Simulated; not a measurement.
# The substitutional impurity F_P in BP (F-43m) at charge +1, part 2 of 2

How does the lattice of BP (F-43m) respond to F_P at charge +1, and which states lie at the filling edge? The model is a cell of 54 host atoms with 1 P taken out and 1 F put in.

Plane-wave PAW DFT, r2SCAN; relaxation and single points of a defect supercell at fixed charge in a uniform background.

So far. Step 2 (Geometry, r2SCAN): Among the atoms that came to bonding distance: B17–F10 1.44 Å (from 1.96).

### Step 3. Single point on the relaxed structure

Level of this step: plane-wave PAW DFT, r2SCAN; single point of a charged defect supercell on the structure relaxed with r2SCAN; PAW set soft_1.

This run also reports how far each state near the gap is spread, and the spin density at the nuclei.

Input file qp1_M1.point/input.yaml:

```yaml
crystal:
  checkpoint: "../qp1_M1.relax.run"
  host: checkpoint
total_charge: 1
basis:
  ecutwfc: 500
  xc_grid: 2
hamiltonian:
  xc: r2scan
  pseudopotentials: { kind: paw, paw: { folder: soft_1 } }
kpoints:
  mp_grid: { grid: [2, 2, 2], shift: [0.5, 0.5, 0.5] }
magnetization:
  spin_polarized: true
  initial_magnetization: 1
  spin_locking: { lock_magnetization: hard }
scf:
  occupations: { method: fixed }
  max_iter: 80
output:
  forces: true
  eigenvalues: true
  charged_corrections:
    epsilon: 9.31
    static_epsilon: 9.42
    defect_position: [0.25, 0.583333, 0.583333]
  eigenstates: { localisation: true }
  populations: true
  efg: {}
checkpoint:
  read: "../qp1_M1.relax.run"
  write: "../qp1_M1.point.run"
  compress: false
  write_wavefunctions: false
  write_every: 100000
```

Launch:

```console
> dft run input.yaml --threads 4 --pin off --max-ram 7536MiB --backend cpu --events-out ev --progress --plain --runs-dir out
```

Numbers of over 12 decimals in the logs are rounded to 6 here.

Output:

```text
[...]
crystal.checkpoint: the structure is that of <dir>, a `relax` run, at its step 8: its result, under r2scan at a charge of 1 e; 54 atoms read, 0 with a starting moment; crystal.structure_sha256 for this input is
[...]
Crystal: 54 atoms, lattice volume = 630.129 Å³
Basis set: ecut = 500 eV, 16049 PW (Γ), exchange–correlation on 144×144×144 points (8 copies of the dense FFT grid, shifted against one another)
Bands: 163, of which v1, the nominal top of the filled ones, is band 109 counted from 1 (108 counted from 0)
Symmetry: 1 space group operations
[...]
k-points: 4 of 8 (time reversal used)
[...]
Stability of the state it starts from, as read at its close in the collinear treatment: not read, because the mixer in use, unlike msr1, does not test its closes by its own steps (another_mixer); its run was given moments
Starting moments: Σ|m| = 1 μB on 54 of 54 sites; this step starts from the density that it was given
[...]
SCF iter   1: F=—  HF=-24806.135154 eV  |F-HF|=—  |Δ(HF+E_count)|=         —  Δρ=3.46e-7 (↑3.46e-7 ↓3.31e-7)  dr2=3.97e-9  dr2_τ=1.89e-11  dr2_m=1.95e-11  M=1.000 μB ∫|m|=1.217 μB  β_m=1.20  ethr=5.83e-12  ⟨swp⟩=3.5  Hψ=3076  notcnv=0
[...]
SCF iter   2: F=-24806.135154 eV  HF=-24806.135154 eV  |F-HF|=2.55e-10  |Δ(HF+E_count)|=  4.00e-10  Δρ=2.57e-7 (↑2.57e-7 ↓2.57e-7)  dr2=2.22e-9  dr2_τ=1.03e-11  dr2_m=5.94e-12  M=1.000 μB ∫|m|=1.217 μB  ethr=1.83e-12  ⟨swp⟩=2.0  Hψ=1968  notcnv=0
SCF 1 converged in 2 iterations: F = -24806.135154 eV  dr2 = 2.22e-9
[...]
this state was not tested for a lower state beside it, because the mixer in use, unlike msr1, does not test its closes by its own steps (another_mixer; see scf.mixing.algorithm and scf.lower_state_search)
SCF converged after 2 iterations
Magnetization: 1.0000 μB (109.0000 up, 108.0000 down)
Absolute magnetization: 1.2213 μB (∫|ρ↑−ρ↓|, with the PAW one-centre terms)
[...]
Per-site moments (μB) at R_I (Å): [(0.00202636, 0.808883), (-8.916677770120624e-5, 0.810089), (0.00171972, 0.808195), [... 51 left out ...]
Free energy (F): -24806.135154 eV
[...]
Internal energy: -24806.135154 eV  (E = F + TS)
E sigma→0 (E₀):  -24806.135154 eV
Fermi energy:    9.260187 (↑ 9.260187, ↓ 8.604707) eV
[...]
--- Forces (eV/Å), atoms counted from 1 ---
  atom   1  B      0.00032982    -0.00031672     0.00107884
  atom   2  P      0.00065718    -0.00143240    -0.00321234
  [... 1 atom left out ...]
  atom   4  P      0.00509002     0.00460252     0.00553453
  [... 3 atoms left out ...]
  atom   8  P      0.00770838     0.00609813     0.00764496
  [... 1 atom left out ...]
  atom  10  F      0.00094531    -0.00040759    -0.00175046
  [... 3 atoms left out ...]
  atom  14  P     -0.01230192     0.00053536     0.00096133
  [... 1 atom left out ...]
  atom  16  P     -0.00354693     0.01321034    -0.00173788
  atom  17  B     -0.00124837    -0.00529918    -0.00336678
  [... 11 atoms left out ...]
  atom  29  B     -0.00061931    -0.00199681     0.00126166
  [... 3 atoms left out ...]
  atom  33  B     -0.00179930    -0.00081791    -0.00106238
  [... 1 atom left out ...]
  atom  35  B      0.00092515     0.00088159    -0.00130070
  [... 16 atoms left out ...]
  atom  52  P     -0.00941124     0.00725487     0.00362049
  [... 2 atoms left out ...]
  max |Σ_I F_I| component: 3.87e-3 eV/Å
--- PAW observables at the nuclei: V_zz in 10²¹ V/m², potentials from the cell's mean, atoms counted from 1 ---
  [... 6 lines on atoms farther from the defect left out ...]
  atom   4  P  V_zz =    +0.901669   η = 0.6236   by run symmetry: allowed
            electrostatic potential = -1494.783270 V   contact ρ = 16083.803726 e/Å³   contact ρ_s (e/Å³): all electrons -0.072134, valence -0.061071
  [... 6 lines on atoms farther from the defect left out ...]
  atom   8  P  V_zz =    +0.902636   η = 0.6280   by run symmetry: allowed
[...]
atom  10  F  V_zz =   +15.242462   η = 0.0176   by run symmetry: allowed
[...]
atom  14  P  V_zz =    +0.905403   η = 0.5434   by run symmetry: allowed
[...]
atom  16  P  V_zz =    +1.082114   η = 0.2143   by run symmetry: allowed
[...]
atom  17  B  V_zz =    +1.155282   η = 0.0181   by run symmetry: allowed
[...]
atom  29  B  V_zz =    +3.055254   η = 0.0101   by run symmetry: allowed
[...]
atom  33  B  V_zz =    +3.058337   η = 0.0101   by run symmetry: allowed
[...]
atom  35  B  V_zz =    +2.648726   η = 0.0089   by run symmetry: allowed
[...]
atom  52  P  V_zz =    -1.074549   η = 0.1805   by run symmetry: allowed
[...]
--- Charged-cell corrections in eV (Makov–Payne, q = +1.000 e, ε = 9.310 of the electrons, 9.420 with the ions) ---
[...]
E_corr1          = +0.260537  (monopole, q²α_M/2εL)
  F Makov-Payne    = n/a  (the rows are of the electrons' constant alone; dft place-levels tells what screens the charge)
[...]
--- Band table (eV; the first three rows and the last of 8) ---
[...]
[... further k-points left out ...]
--- Löwdin populations: 54 sites ---
  site symbol       q [e]    m [muB]
     0      B      3.6248     0.0031
     1      P      4.2879     0.0002
  [... 1 atom left out ...]
     3      P      4.2700    -0.0151
  [... 3 atoms left out ...]
     7      P      4.2700    -0.0150
  [... 1 atom left out ...]
     9      F      7.3109     0.0218
  [... 3 atoms left out ...]
    13      P      4.2713    -0.0138
  [... 1 atom left out ...]
    15      P      4.2683    -0.0200
    16      B      3.1562     0.0271
  [... 11 atoms left out ...]
    28      B      3.3618     0.2547
  [... 3 atoms left out ...]
    32      B      3.3614     0.2540
  [... 1 atom left out ...]
    34      B      3.4000     0.3483
  [... 16 atoms left out ...]
    51      P      4.3137     0.0034
  [... 2 atoms left out ...]
  spilling = 0.008430 (of n_electrons = 217.000000)
```

Elapsed: 59 s, on 4 threads of Arm Neoverse V1, shared host; peak memory 3 GiB.

States next to the filling edge at the first k-point, on the run's own zero (eigenstates.tsv). The participation number counts the atoms that a state is spread over, of 54; bands count from 0.

```
spin  band  energy (eV)  occupation  participation  largest share on  share
down   102        7.475        1.00           45.4               P48   0.03
down   103        7.711        1.00           49.7               B53   0.03
down   104        7.767        1.00           47.0                B3   0.03
down   105        7.881        1.00           47.2                B9   0.03
down   106        8.560        1.00           47.9               B21   0.03
down   107        8.605        1.00           48.1                B9   0.03
down   108        9.369        0.00           14.5               B29   0.15
down   109       10.712        0.00           18.9               B35   0.19
down   110       10.773        0.00           32.8               B29   0.09
down   111       10.949        0.00           51.7               P36   0.03
down   112       11.103        0.00           37.2               B29   0.07
  up   103        7.690        1.00           49.6               B53   0.03
  up   104        7.748        1.00           46.3                B3   0.03
  up   105        7.845        1.00           45.9                B9   0.03
  up   106        8.467        1.00           38.1               B29   0.07
  up   107        8.565        1.00           47.0                B9   0.03
  up   108        8.796        1.00           21.2               B35   0.12
  up   109       10.084        0.00            8.9               B35   0.30
  up   110       10.362        0.00           10.8               B33   0.20
  up   111       10.939        0.00           51.6               P36   0.03
  up   112       10.996        0.00           48.0               B29   0.04
  up   113       11.052        0.00           48.9               B35   0.03
```

Under r2SCAN at the first k-point of a 2×2×2 shifted mesh, the highest filled state is spin up, spread over 21 of 54 atoms, and the lowest empty one, 0.57 eV above it, is spin down, spread over 14 of 54 atoms.

Valence electrons by atom (Löwdin), nearest atoms first, with the excess over far atoms of the same element, which can also hold differences between inequivalent host sites (the log counts sites from 0):

```
atom  distance from the centre (Å)  electrons  excess
 F10                          0.53      7.311       -
 B17                          1.97      3.156  -0.455
 B35                          2.27      3.400  -0.212
 B33                          2.27      3.361  -0.250
 B29                          2.28      3.362  -0.250
  P8                          3.21      4.270  -0.015
 P52                          3.21      4.314   0.028
  P4                          3.21      4.270  -0.015
```

The largest moments in the atoms' spheres: B35 0.13, B29 0.09, B33 0.09, F10 0.02, B23 0.01, B31 0.01 μB.

Isotropic hyperfine couplings from the contact spin densities (Fermi contact term with core polarisation, no dipolar part), the largest:

```
atom  isotope  distance from the centre (Å)  contact spin density (e/Å³)  A (MHz)
 F10      19F                          0.53                         1.64   1022.4
 B35      11B                          2.27                        0.340     72.2
 B29      11B                          2.28                        0.268     57.0
 B33      11B                          2.27                        0.268     57.0
 P28      31P                          3.22                       -0.130    -35.0
 P12      31P                          3.21                       -0.120    -32.3
 P16      31P                          3.21                       -0.120    -32.3
 B23      11B                          4.95                        0.140     29.8
 B31      11B                          4.94                        0.140     29.7
 P22      31P                          3.22                      -0.0963    -25.8
```

From the caveats of place-levels on the r2SCAN run of this state at a 2×2×2 shifted mesh, each cut to its opening words:

- charge +1 (1 μB): it parts from the run at its places by a charge that spreads by about 1.4 Å along one vector (1.4 Å or more is wide), by its potential at epsilon 9.31, taken [...]
- charge +1 (1 μB): its alignment with the host at atomic sites is doubtful: the mean over the far sites moves by -0.1525 eV from their farther parts to their nearer, more than [...]
- charge +1 (1 μB): flagged: stability check not made

### Step 4. Results

| Property | Result |
| --- | --- |
| charge | +1 |
| total moment | 1.00 μB, locked in the input |
| energy gained in the first finished relaxation of this state as set up | 2.88 eV, from the randomly displaced start |
| largest displacement from the ideal sites | 0.53 Å |
| neighbours of F10 | B 1.44, B 2.49, B 2.49, B 2.51, P 2.79, P 2.80, P 2.80 Å |
| move of F10 off its site | 0.53 Å |
| highest filled state at the first k-point | spin up, spread over 21 of 54 atoms |
| lowest empty state at the first k-point | 0.57 eV above it, spin down, spread over 14 of 54 atoms |

At charge +1 the cell relaxes by 2.88 eV from its start (a figure that depends in part on that start) in its first finished relaxation; after the last one (r2SCAN) atoms stand up to 0.53 Å from the ideal sites; at the first k-point the highest filled state is spread over 21 of 54 atoms and the lowest empty one lies 0.57 eV above it. place-levels (r2SCAN) holds charge +1 at 1 μB, and puts (+2/+1) at -0.15 eV (with band filling) and (+1/0) at 0.44 eV above the valence top, with a gap of 1.41 eV. The energy fell by 2.877 eV from the randomly displaced start; against the sites as typed, F10 ends farthest off, by 0.53 Å, once the mean shift is taken out. Against a neutral run at the same places, place-levels reads the difference in charge as wide (1.43 Å where it is widest against the cell, wide from 1.36 Å); the carrier so read can be that of either run. What this leaves open: r2SCAN makes the gap too small and tends to spread out bound carriers.

[Logs are printed without paths, hosts, clocks, repeated set-up lines and the standing remarks that a program may print on its own settings, such as how far it seeks lower states.]

[Hosts, paths, dates, database ids (printed as entryN), source tags and the programs' standing remarks are cut or masked in the printed files.]

[A defect's name tells the site on which it was built; relaxed atoms can leave that site.]

[For some hosts the program warned that the k-mesh of the response run may be too coarse for force constants and the static dielectric constant; such warnings are not shown here.]
